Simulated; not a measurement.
# Effective band structure of Be2B with a Be vacancy, part 3 of 3

How much of the parent's band structure survives the defect in Be2B with a Be vacancy?

DFT, PBEsol, plane-wave PAW, default files, scalar-relativistic.

So far. Step 2 (The host crystal): At this lattice the functional leaves a pressure of -9.9 GPa, which narrows the bands against the functional's own equilibrium. Step 2 (The host crystal): The run ends at a pressure of -9.90 GPa.

**4. Unfolding onto the small cell (continued)**

How the area divides among the shells (%):

```csv
shell,21.2 eV,100 eV,150 eV,1486.7 eV,5414.7 eV
B 2s,14.3,51.3,58.3,78.2,81.7
B 2p,73.7,30.6,22.9,3.4,1.0
Be 2s,9.0,17.2,18.1,18.3,17.3
Be 2p*,3.0,0.9,0.6,0.1,0.0
```

Cross sections used, in Mb an electron:

```csv
shell,21.2 eV,100 eV,150 eV,1486.7 eV,5414.7 eV
B 2s,0.80,0.12,0.050,1.4e-4,2.8e-6
B 2p,1.6,0.027,0.0076,2.4e-6,1.4e-8
Be 2s,0.70,0.054,0.021,4.6e-5,8.1e-7
Be 2p*,0.45,0.0054,0.0015,3.4e-7,1.7e-9
```

States with weight above 0.08 nearest the zero at Γ of the zone, within the window kept, -8.9 to 1.1 eV (levels that the program groups as degenerate share a row):

```csv
E (eV),"weight, total"
0.98,0.12
```

States with weight above 0.08 nearest the zero at X of the zone, within the window kept, -8.9 to 1.1 eV (levels that the program groups as degenerate share a row):

```csv
E (eV),"weight, total"
-6.81,0.85
-6.04,0.12
-4.64,0.67
-3.76,0.28
-2.35,1.00
-1.93,0.94
```

States with weight above 0.08 nearest the zero at U of the zone, within the window kept, -8.9 to 1.1 eV (levels that the program groups as degenerate share a row):

```csv
E (eV),"weight, total"
-6.50,0.94
-4.32,0.92
-4.05,0.81
-2.04,0.10
-1.44,0.79
```

States with weight above 0.08 nearest the zero at K of the zone, within the window kept, -8.9 to 1.1 eV (levels that the program groups as degenerate share a row):

```csv
E (eV),"weight, total"
-6.50,0.94
-4.32,0.92
-4.05,0.81
-2.04,0.10
-1.44,0.79
```

The largest force component on a free atom is 0.008 eV/Å, so the atoms are at rest for these settings too. At the Fermi level the DOS is 6.32 states/eV a cell.

**5. Other settings**

This step: DFT, PBEsol, plane-wave PAW, default files, scalar-relativistic; changed: magnetization = {"spin_polarized": true}, scf.mixing.algorithm = "anderson", scf.mixing.beta = 0.05, scf.mixing.ndim = 2.

Other settings are tried.

input.yaml reads:

```yaml
crystal:
  lattice:
    - [0.0, -4.67, -4.67]
    - [4.67, 4.67, 0.0]
    - [4.67, 0.0, 4.67]
  atoms:
    - { symbol: B, position: [0.5003408297, -0.0003408297, 0.001022489], spin: 1.0 }
    - { symbol: B, position: [0.4887230489, 0.4962410163, -0.0037589837], spin: 3.0 }
    - { symbol: B, position: [0.5003408297, -0.0003408297, 0.4996591703], spin: 2.0 }
    - { symbol: B, position: [0.5003408297, 0.501022489, 0.4996591703], spin: 2.0 }
    - { symbol: B, position: [0.0037589837, 0.0112769511, -0.0037589837], spin: 3.0 }
    - { symbol: B, position: [0.0037589837, 0.4962410163, -0.0037589837], spin: 1.0 }
    - { symbol: B, position: [-0.001022489, -0.0003408297, 0.4996591703], spin: 1.0 }
    - { symbol: B, position: [0.0037589837, 0.4962410163, 0.5112769511], spin: 3.0 }
    - { symbol: Be, position: [0.1258053394, 0.3741946606, 0.3758053394], spin: 1.0 }
    - { symbol: Be, position: [0.1258053394, 0.8758053394, 0.3758053394], spin: 3.0 }
    - { symbol: Be, position: [0.125, 0.375, 0.875], spin: 3.0 }
    - { symbol: Be, position: [0.1258053394, 0.8758053394, 0.8741946606], spin: 1.0 }
    - { symbol: Be, position: [0.6241946606, 0.3741946606, 0.3758053394], spin: 1.0 }
    - { symbol: Be, position: [0.625, 0.875, 0.375], spin: 2.0 }
    - { symbol: Be, position: [0.6241946606, 0.3741946606, 0.8741946606], spin: 2.0 }
    - { symbol: Be, position: [0.6241946606, 0.8758053394, 0.8741946606], spin: 2.0 }
    - { symbol: Be, position: [0.3765574406, 0.1234425594, 0.1265574406], spin: 1.0 }
    - { symbol: Be, position: [0.3765574406, 0.6265574406, 0.1265574406], spin: 2.0 }
    - { symbol: Be, position: [0.375, 0.125, 0.625], spin: 3.0 }
    - { symbol: Be, position: [0.3765574406, 0.6265574406, 0.6234425594], spin: 3.0 }
    - { symbol: Be, position: [0.8734425594, 0.1234425594, 0.1265574406], spin: 3.0 }
    - { symbol: Be, position: [0.8734425594, 0.1234425594, 0.6234425594], spin: 3.0 }
    - { symbol: Be, position: [0.8734425594, 0.6265574406, 0.6234425594], spin: 2.0 }
kpoints:
  mp_grid: { grid: [6, 6, 6] }
scf:
  occupations: { method: fermi_dirac, width: 0.05 }
  n_extra_bands: 24
  mixing: { algorithm: anderson, beta: 0.05, ndim: 2 }
hamiltonian:
  xc: pbesol
  pseudopotentials: { kind: paw }
output:
  forces: true
  stress: true
  eigenstates:
    kpoints:
      - [0.0, 0.0, 0.0]
      - [-0.25, 0.25, 0.0]
      - [-0.5, 0.5, 0.0]
      - [0.25, -0.25, 0.0]
      - [-0.125, 0.125, 0.25]
      - [-0.25, 0.25, 0.5]
      # [... 9 more points ...]
      - [0.0, -0.5, 0.5]
      - [0.0, 0.25, 0.25]
    e_range: [-9.0, 4.0]
    unfold: { supercell_matrix: [[-2, 0, 0], [0, 0, 2], [0, 2, 0]] }
magnetization:
  spin_polarized: true
```

The run is started by

```bash
dft run input.yaml --threads 4 --pin off --max-ram 12288MiB --backend cpu --events-out ev --progress --plain --runs-dir out
```

Numbers of over 12 decimals in the logs are rounded to 6 here.

The program printed:

```text
Warning: the band count 51 (scf.n_extra_bands) hosts the net moment |M| = 48.0000 μB (N_el = 54) but caps the reachable moment at 2·n_bands − N_el = 48.0000 μB, below the 74 bands that the automatic rule leaves for it — a moment growing past the seed, or the majority channel's smearing tail, pins there with fewer empty majority states than that count leaves; raise or omit scf.n_extra_bands unless the cap is intended
scf.n_extra_bands = 24 over 27 filled bands (N_el = 54.0): the run solves 51 bands
Engine: dft, x86_64-unknown-linux-gnu
Pseudopotentials: kind: paw
Pseudopotential: B, paw, valence charge 3, recommended cutoff 420 eV (normal), B.paw
Pseudopotential: Be, paw, valence charge 2, recommended cutoff 420 eV (normal), Be.paw
Functional definition: PBEsol
  exchange = pbesol_x
  correlation = pbesol_c
Crystal: 23 atoms, lattice volume = 203.695 Å³
Basis set: ecut = 420 eV, 3943 PW (Γ), exchange–correlation on 90×90×90 points (8 copies of the dense FFT grid, shifted against one another)
Bands: 51, of which v1, the nominal top of the filled ones, is band 27 counted from 1 (26 counted from 0)
Symmetry: 1 space group operations
Space group: P1 (ITA 1), of the structure as read, at distance tolerance 5.9e-5 Å
Magnetic group: BNS 1.1 (UNI 1), of the structure as read, at distance tolerance 5.9e-5 Å
k-points: 112 of 216 (time reversal used)
Non-local potential: B, projectors of the file, l = 0: 2, l = 1: 2, l = 2: 1
Non-local potential: Be, projectors of the file, l = 0: 2, l = 1: 2, l = 2: 1
PAW form: soft (Blöchl's): semilocal exchange-correlation on the pseudo side does not see the compensation charge
PAW frozen core: B, regenerated for the run's functional, and the local potential with it (the file was generated under x = pbe(κ = 0.804, μ = 0.219515), c = pbe(β = 0.066725))
PAW frozen core: Be, regenerated for the run's functional, and the local potential with it (the file was generated under x = pbe(κ = 0.804, μ = 0.219515), c = pbe(β = 0.066725))
PAW one-centre angular grid: B, 110 points (default); XC on 64 Gauss nodes
PAW one-centre angular grid: Be, 110 points (default); XC on 64 Gauss nodes
Initial density: superposition of atomic densities (chi_scale 0.1, normalization cell)
Starting moments: Σ|m| = 48 μB on 23 of 23 sites
Initial wavefunctions: pseudopotential atomic-orbital guess
Functional: x = pbesol(κ = 0.804, μ = 0.123457), c = pbesol(β = 0.046)
SCF iter   1: F=—  HF=-2545.877965 eV  |F-HF|=—  |Δ(HF+E_count)|=         —  Δρ=8.78e-2 (↑7.92e-2 ↓8.78e-2)  dr2=1.20e1  dr2_m=1.16e1  M=9.841 μB ∫|m|=9.841 μB  β_m=0.05  ethr=3.10e-3  ⟨swp⟩=10.1  Hψ=95494  notcnv=0
preconditioner: auto → Kerker (q_TF=auto, 2.187 Å⁻¹)  [metal: Δε(μ)=0.002 eV  Ē_g=10.226 eV  σ=0.050 eV  W_gap=0.01  n_scr=26 (ndim 2)  ℏωp=19.1 eV  f_vac=0.000  D(μ)=4.27/eV (n_scr^D=26)]
[...]
SCF iter   8: F=—  HF=-2556.574375 eV  |F-HF|=—  |Δ(HF+E_count)|=    1.40e0  Δρ=6.08e-2 (↑5.77e-2 ↓6.08e-2)  dr2=9.25e-1  dr2_m=6.45e0  M=7.664 μB ∫|m|=7.664 μB  β_m=0.05  ethr=1.54e-3  ⟨swp⟩=1.0  Hψ=11566  notcnv=0  κ⁻¹=1.0e0(r=1)
SCF iter   9: F=—  HF=-2557.900442 eV  |F-HF|=—  |Δ(HF+E_count)|=    1.33e0  Δρ=5.85e-2 (↑5.54e-2 ↓5.85e-2)  dr2=1.06e0  dr2_m=5.94e0  M=7.422 μB ∫|m|=7.423 μB  β_m=0.05  ethr=1.54e-3  ⟨swp⟩=1.0  Hψ=11448  notcnv=0  κ⁻¹=1.0e0(r=1)
SCF iter  10: F=—  HF=-2559.081463 eV  |F-HF|=—  |Δ(HF+E_count)|=    1.18e0  Δρ=5.60e-2 (↑5.27e-2 ↓5.60e-2)  dr2=8.55e-1  dr2_m=5.45e0  M=7.181 μB ∫|m|=7.181 μB  β_m=0.05  ethr=1.54e-3  ⟨swp⟩=1.1  Hψ=11573  notcnv=0  defer=3  κ⁻¹=1.0e0(r=1)
[...]
spin-set hold released at iteration 15 (site moments' squared step at or under half its running peak, from the soft ceiling on): the magnetisation degrees of freedom join the quasi-Newton model from the next iteration; the mixer history was flushed
[...]
SCF iter  54: F=—  HF=-2571.941952 eV  |F-HF|=—  |Δ(HF+E_count)|=   4.24e-4  Δρ=4.53e-4 (↑4.53e-4 ↓4.47e-4)  dr2=1.35e-4  dr2_m=3.60e-4  M=-0.057 μB ∫|m|=0.057 μB  β_m=0.07  ethr=3.45e-7  ⟨swp⟩=2.0  Hψ=17501  notcnv=0  κ⁻¹=1.0e0(r=1)
SCF iter  55: F=—  HF=-2571.942086 eV  |F-HF|=—  |Δ(HF+E_count)|=   1.34e-4  Δρ=4.29e-4 (↑4.29e-4 ↓4.19e-4)  dr2=1.19e-4  dr2_m=3.18e-4  M=-0.055 μB ∫|m|=0.056 μB  β_m=0.07  ethr=2.51e-7  ⟨swp⟩=1.5  Hψ=14015  notcnv=0  κ⁻¹=1.0e0(r=1)
SCF iter  56: F=—  HF=-2571.942296 eV  |F-HF|=—  |Δ(HF+E_count)|=   2.10e-4  Δρ=3.93e-4 (↑3.93e-4 ↓3.52e-4)  dr2=9.90e-5  dr2_m=2.44e-4  M=-0.049 μB ∫|m|=0.053 μB  β_m=0.08  ethr=2.21e-7  ⟨swp⟩=2.0  Hψ=17177  notcnv=0  κ⁻¹=1.0e0(r=1)
SCF iter  57: F=—  HF=-2571.942316 eV  |F-HF|=—  |Δ(HF+E_count)|=   1.95e-5  Δρ=3.77e-4 (↑3.77e-4 ↓3.24e-4)  dr2=9.03e-5  dr2_m=2.14e-4  M=-0.045 μB ∫|m|=0.051 μB  β_m=0.09  ethr=1.83e-7  ⟨swp⟩=1.0  Hψ=11494  notcnv=0  κ⁻¹=1.0e0(r=1)
SCF iter  58: F=—  HF=-2571.942381 eV  |F-HF|=—  |Δ(HF+E_count)|=   6.57e-5  Δρ=3.48e-4 (↑3.48e-4 ↓2.60e-4)  dr2=7.83e-5  dr2_m=1.60e-4  M=-0.033 μB ∫|m|=0.045 μB  β_m=0.10  ethr=1.67e-7  ⟨swp⟩=2.4  Hψ=17692  notcnv=0  κ⁻¹=1.0e0(r=1)
SCF iter  59: F=—  HF=-2571.942409 eV  |F-HF|=—  |Δ(HF+E_count)|=   2.73e-5  Δρ=3.28e-4 (↑3.28e-4 ↓2.36e-4)  dr2=7.17e-5  dr2_m=1.37e-4  M=-0.027 μB ∫|m|=0.042 μB  β_m=0.05  ethr=1.45e-7  ⟨swp⟩=1.0  Hψ=11445  notcnv=0  κ⁻¹=1.0e0(r=1)
SCF iter  60: F=—  HF=-2571.942426 eV  |F-HF|=—  |Δ(HF+E_count)|=   1.68e-5  Δρ=2.91e-4 (↑2.91e-4 ↓1.96e-4)  dr2=6.08e-5  dr2_m=1.02e-4  M=-0.013 μB ∫|m|=0.035 μB  β_m=0.05  ethr=1.33e-7  ⟨swp⟩=2.0  Hψ=17381  notcnv=0  κ⁻¹=1.0e0(r=1)
SCF iter  61: F=—  HF=-2571.942436 eV  |F-HF|=—  |Δ(HF+E_count)|=   1.01e-5  Δρ=2.77e-4 (↑2.77e-4 ↓1.89e-4)  dr2=5.49e-5  dr2_m=9.40e-5  M=-0.009 μB ∫|m|=0.033 μB  β_m=0.05  ethr=1.13e-7  ⟨swp⟩=1.0  Hψ=11445  notcnv=0  κ⁻¹=1.0e0(r=1)
SCF iter  62: F=—  HF=-2571.942458 eV  |F-HF|=—  |Δ(HF+E_count)|=   2.27e-5  Δρ=2.39e-4 (↑2.39e-4 ↓1.85e-4)  dr2=3.75e-5  dr2_m=7.78e-5  M=0.003 μB ∫|m|=0.025 μB  β_m=0.06  ethr=1.02e-7  ⟨swp⟩=2.0  Hψ=17318  notcnv=0  κ⁻¹=1.0e0(r=1)
SCF iter  63: F=—  HF=-2571.942477 eV  |F-HF|=—  |Δ(HF+E_count)|=   1.90e-5  Δρ=2.25e-4 (↑2.25e-4 ↓1.81e-4)  dr2=3.19e-5  dr2_m=7.19e-5  M=0.005 μB ∫|m|=0.023 μB  β_m=0.06  ethr=6.94e-8  ⟨swp⟩=1.0  Hψ=11441  notcnv=0  κ⁻¹=1.0e0(r=1)
Error: SIGTERM received: cancelled by the caller after 63 completed SCF iterations
```

Run time: 1.9 min. Hardware: 4 threads of AMD EPYC 9R14 (Zen 4), shared host; peak memory 1.8 GiB.

Residual by cycle:

cycle, log10 residual and a bar from the least value:
```
        1        1.1 ##############################
        7        0.0 ########################
       12       -0.2 #######################
       18       -0.8 ####################
       24       -1.8 ##############
       29       -1.9 ##############
       35       -2.2 ############
       40       -2.9 #########
       46       -3.0 ########
       52       -3.7 #####
       57       -4.0 ##
       63       -4.5
```

The run was cut off at its time limit.

After 63 cycles the residual stands at 3.2e-5.

The program's message: “Error: SIGTERM received: cancelled by the caller after 63 completed SCF iterations”

**6. Summary of results**

- least gap of the main run, on its meshes and path: under 0.05 eV or none
- weight of the stored levels near the edges (6 eV each way at most) held by levels of under half a state: 46 %, in 6.6 levels a point
- strongest listed peak within 13 eV of the zero, at 1486.7 eV: 6.9 eV binding, mostly B 2s
- strongest listed peak within 13 eV of the zero, at 21.2 eV: 1.9 eV binding, mostly B 2p

What this shows: In Be2B with a Be vacancy, 33 % of the unfolded weight of the stored levels near the edges (6 eV each way at most) lies in levels of weight 0.8 or more, which follow one band of the small cell, and 46 % in levels under 0.5; close or degenerate levels can share a band's weight without a visible splitting, and the cell has no clear gap on its mesh. At 21.2 eV the valence spectrum has its highest listed peaks within 10.8 eV at 0.1 eV (B 2p), 0.7 eV (B 2p), 1.1 eV (B 2p), 1.9 eV (B 2p) and 3.2 eV (B 2p). At 1486.7 eV the valence spectrum has its highest listed peaks within 12.2 eV at 1.9 eV (B 2s), 2.8 eV (B 2s), 4.2 eV (B 2s) and 6.9 eV (B 2s). The shell named is the one with most of the intensity, cross sections included, not always the one with most states there. Point labels of the unfolded spectra are those of the small cell's ideal zone; band tables of other cells use their own zones, and a strained cell shifts the points a little. One cell of 23 atoms and one direction of each star were sampled; over many such cells the split levels would merge into broadened bands.

[Logs are printed without paths, hosts, clocks, repeated set-up lines and the standing remarks that a program may print on its own settings, such as how far it seeks lower states.]

[Hosts, paths, dates, database ids (printed as entryN), source tags and the programs' standing remarks are cut or masked in the printed files.]

[Maps of the electrostatic potential energy from the program leave out the sawtooth potential of an applied field or a dipole correction, so their vacuum need not be flat; work functions include it.]
